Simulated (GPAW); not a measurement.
# O K-edge XANES of ZrPbO3 (Pm-3m), part 3 of 3

What does one-electron theory with a core hole give for the O K edge of ZrPbO3 (Pm-3m)?

GPAW 26.7.0; X-ray absorption from dipole matrix elements to empty bands, plane-wave PAW LDA.

So far. Step 7 (Excitation energy, O atom 3): The total-energy difference is 525.17 eV.

## 8. Reference energy of the supercell

Level of this step: plane-wave PAW DFT, LDA, self-consistent field (GPAW).

The cell and mesh change for the next run, so it gets a reference energy of its own.

Contents of scf.py:

```python
import numpy as np
from ase import Atoms
from ase.parallel import parprint, paropen
from gpaw import GPAW, PW, FermiDirac, Mixer, MixerDif, setup_paths
from gpaw.test import gen
setup_paths.insert(0, '.')
gen('O', name='nch1s', xcname='LDA', corehole=(1, 0, 0), write_xml=True)
from gpaw.mpi import world
world.barrier()

atoms = Atoms('Pb2Zr2O6',
    cell=[[4.208933, 0, 4.208933],
     [0, 4.208933, 4.208933],
     [-4.208933, 0, 4.208933]],
    scaled_positions=[[0.25, 0.5, 0.75],
     [0.75, 0.5, 0.25],
     [0, 0, 0],
     [0.5, 0, 0.5],
     [0.75, 0.5, 0.75],
     [0.25, 0.5, 0.25],
     [0.25, 0, 0.25],
     [0.75, 0, 0.75],
     [0.25, 0, 0.75],
     [0.75, 0, 0.25]],
    pbc=True)
atoms.calc = calc = GPAW(legacy_gpaw=True, mode=PW(500), xc='LDA', setups={4: 'nch1s'},
    kpts={'size': (4, 4, 4), 'gamma': True}, occupations=FermiDirac(0.02),
    charge=0, mixer=Mixer(0.1, 5, 50), maxiter=150,
    convergence={'density': 0.0001}, txt='scf.txt')
energy = atoms.get_potential_energy() + calc.get_reference_energy()
ef = calc.get_fermi_level()
out = dict(energy=energy, fermi=ef, forces=atoms.get_forces().tolist())
parprint(f'all-electron energy {energy:.4f} eV, Fermi level {ef:.4f} eV')
ev = np.array([[calc.get_eigenvalues(k, s) for k in range(len(calc.get_ibz_k_points()))] for s in range(calc.get_number_of_spins())])
out['homo'], out['lumo'], out['counts'] = ev[ev < ef].max(), ev[ev > ef].min(), sorted(set((ev < ef).sum((0, 2)).tolist()))
out['filled'] = (ev[:, 0] < ef).sum(1).tolist()
import json
with paropen('out.json', 'w') as f:
    json.dump(out, f)
```

Run with:

```bash
> OMP_NUM_THREADS=1 mpirun -n 4 gpaw python scf.py
```

Numbers of over 12 decimals in the logs are rounded to 6 here.

The program printed:

```text
Input parameters:
  convergence: {density: 0.0001}
  kpts: {gamma: True,
         size: (4, 4, 4)}
  maxiter: 150
  mixer: {backend: pulay,
          beta: 0.1,
          method: separate,
          nmaxold: 5,
          weight: 50}
  mode: {ecut: 500.0,
         name: pw}
  occupations: {fixmagmom: False,
                name: fermi-dirac,
                width: 0.02}
  setups: {4: nch1s}

Initialize ...

[...]
2s(2) :    -0.872866     1.079797
*s    :     0.127134
2p(4) :    -0.337925     0.876472
*p    :     0.662075
*d    :     0.000000
--------------------------------

Diagonalizing with gridspacing h=0.050

state   all-electron     PAW
-------------------------------
2s:      -0.872866    -0.873954
2p:      -0.337925    -0.341740
*d:                    0.050276
*f:                    0.077289
-------------------------------
all-electron energy -1341765.7594 eV, Fermi level 5.9125 eV
[key lines of the parts left out:]
Converged after 20 iterations.
Dipole moment: (-0.000000, -0.000000, 0.000001) |e|*Ang
Free energy:    -83.318311
Fermi level: 5.91253
```

Elapsed: 25 s, on 4 MPI ranks of Arm Neoverse V2, shared host; peak memory 0.28 GiB; 98 s of CPU time.

Reference energy: -1341765.759 eV with the cores included.

## 9. Spectrum with FCH, O atom 3

A smaller cell brings the holes closer; here they are 6.0 Å apart.

Changed against the first core-hole run: supercell atoms from 20 to 10; the field's mesh follows (3×3×3 to 4×4×4).

Contents of xas.py:

```python
import numpy as np
from ase import Atoms
from ase.parallel import parprint, paropen
from gpaw import GPAW, PW, FermiDirac, Mixer, MixerDif, setup_paths
from gpaw.test import gen
setup_paths.insert(0, '.')
gen('O', name='fch1s', xcname='LDA', corehole=(1, 0, 1), write_xml=True)
from gpaw.mpi import world
world.barrier()

atoms = Atoms('Pb2Zr2O6',
    cell=[[4.208933, 0, 4.208933],
     [0, 4.208933, 4.208933],
     [-4.208933, 0, 4.208933]],
    scaled_positions=[[0.25, 0.5, 0.75],
     [0.75, 0.5, 0.25],
     [0, 0, 0],
     [0.5, 0, 0.5],
     [0.75, 0.5, 0.75],
     [0.25, 0.5, 0.25],
     [0.25, 0, 0.25],
     [0.75, 0, 0.75],
     [0.25, 0, 0.75],
     [0.75, 0, 0.25]],
    pbc=True)
atoms.calc = calc = GPAW(legacy_gpaw=True, mode=PW(500), xc='LDA', setups={4: 'fch1s'},
    kpts={'size': (4, 4, 4), 'gamma': True}, occupations=FermiDirac(0.02),
    charge=0, mixer=Mixer(0.1, 5, 50), maxiter=150,
    convergence={'density': 0.0001}, txt='scf.txt')
energy = atoms.get_potential_energy() + calc.get_reference_energy()
ef = calc.get_fermi_level()
out = dict(energy=energy, fermi=ef, forces=atoms.get_forces().tolist())
parprint(f'all-electron energy {energy:.4f} eV, Fermi level {ef:.4f} eV')
ev = np.array([[calc.get_eigenvalues(k, s) for k in range(len(calc.get_ibz_k_points()))] for s in range(calc.get_number_of_spins())])
out['homo'], out['lumo'], out['counts'] = ev[ev < ef].max(), ev[ev > ef].min(), sorted(set((ev < ef).sum((0, 2)).tolist()))
out['filled'] = (ev[:, 0] < ef).sum(1).tolist()

from ase.units import Ha
from gpaw.xas import dipole_matrix_elements
nb = int(calc.get_number_of_electrons() / 2) + 102
top, nb = nb, nb + 8 + nb // 12
nscf = calc.fixed_density(kpts={'size': (4, 4, 4), 'gamma': True}, nbands=nb,
    convergence={'bands': top, 'eigenstates': 1e-5}, maxiter=60, txt='nscf.txt')
cell = atoms.cell.array
ops = [cell.T @ U.T @ np.linalg.inv(cell.T) for U in nscf.wfs.kd.symmetry.op_scc]
filled = [44]  # bands filled in the ground state, by spin
E = np.arange(-6, 34, 0.1)
fwhm = np.interp(E, [4, 25], [0.9, 3.5])
Y, X, zero, highest = 0, 0, 1e9, 1e9
for spin in range(nscf.get_number_of_spins()):
    wfs = nscf.wfs
    A = dipole_matrix_elements(wfs.setups[4])
    eps = np.zeros((wfs.kd.nibzkpts, nb))
    d = np.zeros((3, A.shape[1], wfs.kd.nibzkpts, nb), complex)
    for kpt in wfs.kpt_u:
        if kpt.s == spin and 4 in kpt.P_ani:
            eps[kpt.k] = kpt.eps_n * Ha
            d[:, :, kpt.k] = (kpt.weight * wfs.nspins / 2) ** 0.5 * np.inner(A, kpt.P_ani[4])
    world.sum(eps)
    world.sum(d)
    T = np.einsum('amkn,bmkn->abkn', d, d.conj()).real
    T = sum(np.einsum('ai,ijkn,bj->abkn', R, T, R) for R in ops) / len(ops)
    empty = np.ones_like(eps, bool) & (np.arange(nb) >= filled[spin])
    zero, highest = min(zero, eps[empty].min()), min(highest, eps[:, top - 1].min())
    lines = [(eps, T, empty)] if spin == 0 else lines + [(eps, T, empty)]
for eps, T, empty in lines:
    f = np.einsum('aakn->akn', T).reshape(3, -1)
    x = eps.ravel() - zero
    w = np.interp(x, E, fwhm) / 2.35482
    g = np.exp(-0.5 * ((E[:, None] - x) / w) ** 2) / (w * (2 * np.pi) ** 0.5)
    Y = Y + (f * empty.ravel()) @ g.T
    X = X + (f * ~empty.ravel()) @ g.T
out.update(E=E.round(2).tolist(), xas=Y.tolist(), xes=X.tolist(), zero=zero, valid=highest - zero, nk=len(eps), nb=nb)
for i in range(0, len(E), 10):
    parprint(f'{E[i]:7.2f}', *(f'{v:10.3e}' for v in Y[:, i]))
import json
with paropen('out.json', 'w') as f:
    json.dump(out, f)
```

Run with:

```bash
> OMP_NUM_THREADS=1 mpirun -n 4 gpaw python xas.py
```

The program printed:

```text
Input parameters:
  convergence: {density: 0.0001}
  kpts: {gamma: True,
         size: (4, 4, 4)}
  maxiter: 150
  mixer: {backend: pulay,
          beta: 0.1,
          method: separate,
          nmaxold: 5,
          weight: 50}
  mode: {ecut: 500.0,
         name: pw}
  occupations: {fixmagmom: False,
                name: fermi-dirac,
                width: 0.02}
  setups: {4: fch1s}

Initialize ...

[...]
*p    :    -0.067100
*d    :     0.000000
--------------------------------

Diagonalizing with gridspacing h=0.050

state   all-electron     PAW
-------------------------------
2s:      -1.594915    -1.596334
2p:      -1.067100    -1.073375
*d:                   -0.060686
*f:                   -0.013559
-------------------------------
all-electron energy -1341239.8165 eV, Fermi level 6.3817 eV
[...]
32.00  6.259e-05  1.026e-04  6.259e-05
  33.00  5.654e-05  7.777e-05  5.654e-05
[key lines of the parts left out:]
Converged after 19 iterations.
Dipole moment: (-0.000000, 0.000000, 0.545904) |e|*Ang
Free energy:   -108.042189
Fermi level: 6.38172
```

Wall time 70 s (4 MPI ranks); peak memory 0.38 GiB.

```tsv
E (eV)	first run	this run
-2.0	0.00	0.00
-1.0	0.00	0.00
0.0	0.18	0.08
1.0	1.82	1.37
2.0	2.05	1.71
3.0	0.75	1.11
4.0	0.30	0.80
5.0	0.76	0.32
6.0	0.73	0.74
7.0	1.29	0.97
8.0	1.50	1.60
9.0	1.39	1.52
10.0	1.37	1.38
11.0	1.17	1.24
12.0	0.72	0.85
13.0	0.63	0.61
14.0	0.85	0.69
15.0	1.12	1.06
16.0	1.19	1.29
17.0	0.93	1.09
18.0	0.62	0.76
19.0	0.45	0.51
20.0	0.38	0.38
21.0	0.38	0.36
22.0	0.44	0.40
23.0	0.54	0.49
24.0	0.63	0.59
25.0	0.68	0.67
26.0	0.76	0.74
27.0	0.94	0.84
28.0	1.17	1.02
29.0	1.37	1.22
30.0	1.43	1.37
31.0	1.31	1.38
32.0	1.09	1.22
```

Against the first run the r.m.s. difference is 20 %. The highest intensity below 16 eV goes from 1.6 eV (2.57) to 1.6 eV (2.02).

The photon energy of the zero moves by -0.45 eV.

## 10. With and without the hole

Both curves are counted from their own zero, so only the shift of weight within the empty states shows.

```tsv
E (eV)	no hole	FCH
-2.0	0.00	0.00
-1.0	0.00	0.00
0.0	0.01	0.18
1.0	0.47	1.82
2.0	1.89	2.05
3.0	2.41	0.75
4.0	1.64	0.30
5.0	0.32	0.76
6.0	0.16	0.73
7.0	0.59	1.29
8.0	0.91	1.50
9.0	1.15	1.39
10.0	1.58	1.37
11.0	1.59	1.17
12.0	1.18	0.72
13.0	0.69	0.63
14.0	0.57	0.85
15.0	0.76	1.12
16.0	1.09	1.19
17.0	1.19	0.93
18.0	0.92	0.62
19.0	0.58	0.45
20.0	0.38	0.38
21.0	0.33	0.38
22.0	0.35	0.44
23.0	0.40	0.54
24.0	0.44	0.63
25.0	0.46	0.68
26.0	0.48	0.76
27.0	0.54	0.94
28.0	0.66	1.17
29.0	0.81	1.37
30.0	0.97	1.43
31.0	1.06	1.31
32.0	1.06	1.09
```

With each curve scaled to its own mean, the area from −2 to 6 eV with the hole is 6.2 against 6.8, and the centre of weight from −1 to 20 eV moves by -0.3 eV (first and strongest maxima below 20 eV: 2.5 eV (2.61), 10.5 eV (1.65) and 16.8 eV (1.21) without the hole, 1.6 eV (2.57), 7.8 eV (1.52) and 15.7 eV (1.21) with it), while the pattern of peaks shifts by -1.2 eV: the weight at the onset falls, probably as the absorber's own filled states drop away from the neighbours' empty ones and mix less with them.

## 11. What came out

* absorber and edge: O K, atom 3 of the ground-state input (counted from 1)
* surroundings: 2 Zr at 2.10 Å (linear, site symmetry 4/mmm)
* highest intensity below 16 eV: 1.6 eV above the zero, height 2.57
* photon energy of the zero, with the added terms: 525.1 eV (raw 533.9 eV; LDA puts this hole about 4 eV below PBE, itself good to a few eV)

The O K edge of atom 3, with 2 Zr at 2.10 Å (linear, site symmetry 4/mmm), has its highest intensity of the first 16 eV at 1.6 eV above the zero, near 527 eV in photon energy (LDA puts this hole about 4 eV below PBE, itself good to a few eV), 2.6 times the mean level of the first 20 eV (Gaussian full width 0.9 eV up to 4 eV, rising linearly to 3.5 eV at 25 eV). With each curve scaled to its own mean, the area from −2 to 6 eV with the hole is 6.2 against 6.8, and the centre of weight from −1 to 20 eV moves by -0.3 eV (first and strongest maxima below 20 eV: 2.5 eV (2.61), 10.5 eV (1.65) and 16.8 eV (1.21) without the hole, 1.6 eV (2.57), 7.8 eV (1.52) and 15.7 eV (1.21) with it), while the pattern of peaks shifts by -1.2 eV: the weight at the onset falls, probably as the absorber's own filled states drop away from the neighbours' empty ones and mix less with them. The neutral-cell energy lies +0.2 eV from the charged-cell zero, a gap made of the charged-cell error and of where the added electron settles. The neutral-cell energy with a spin-polarised hole lies +0.1 eV from the charged-cell zero, a gap made of the charged-cell error and of where the added electron settles. Changing the supercell atoms from 20 to 10 alters the shape by 20 % r.m.s., a modest effect on the whole. The mesh is coarse (0.35 Å⁻¹ between points), so small maxima may be mesh ripples. The structure is a computed Materials Project entry and may be a hypothetical form.

[Banner, clock and machine lines of the logs are left out without a mark of their own.]

[Logs are printed without paths, hosts, clocks, repeated set-up lines and the standing remarks that a program may print on its own settings, such as how far it seeks lower states.]

[Hosts, paths, dates, database ids (printed as entryN), source tags and the programs' standing remarks are cut or masked in the printed files.]

[Lists of maxima count a maximum above −3 eV only where it reaches 4 % of the highest in the window and stands out from its surroundings by 2 % of it (1.5 % where it reaches 55 %); shoulders and weaker maxima are passed over, and of the rest the first, up to two pre-edge ones and the few strongest are named.]
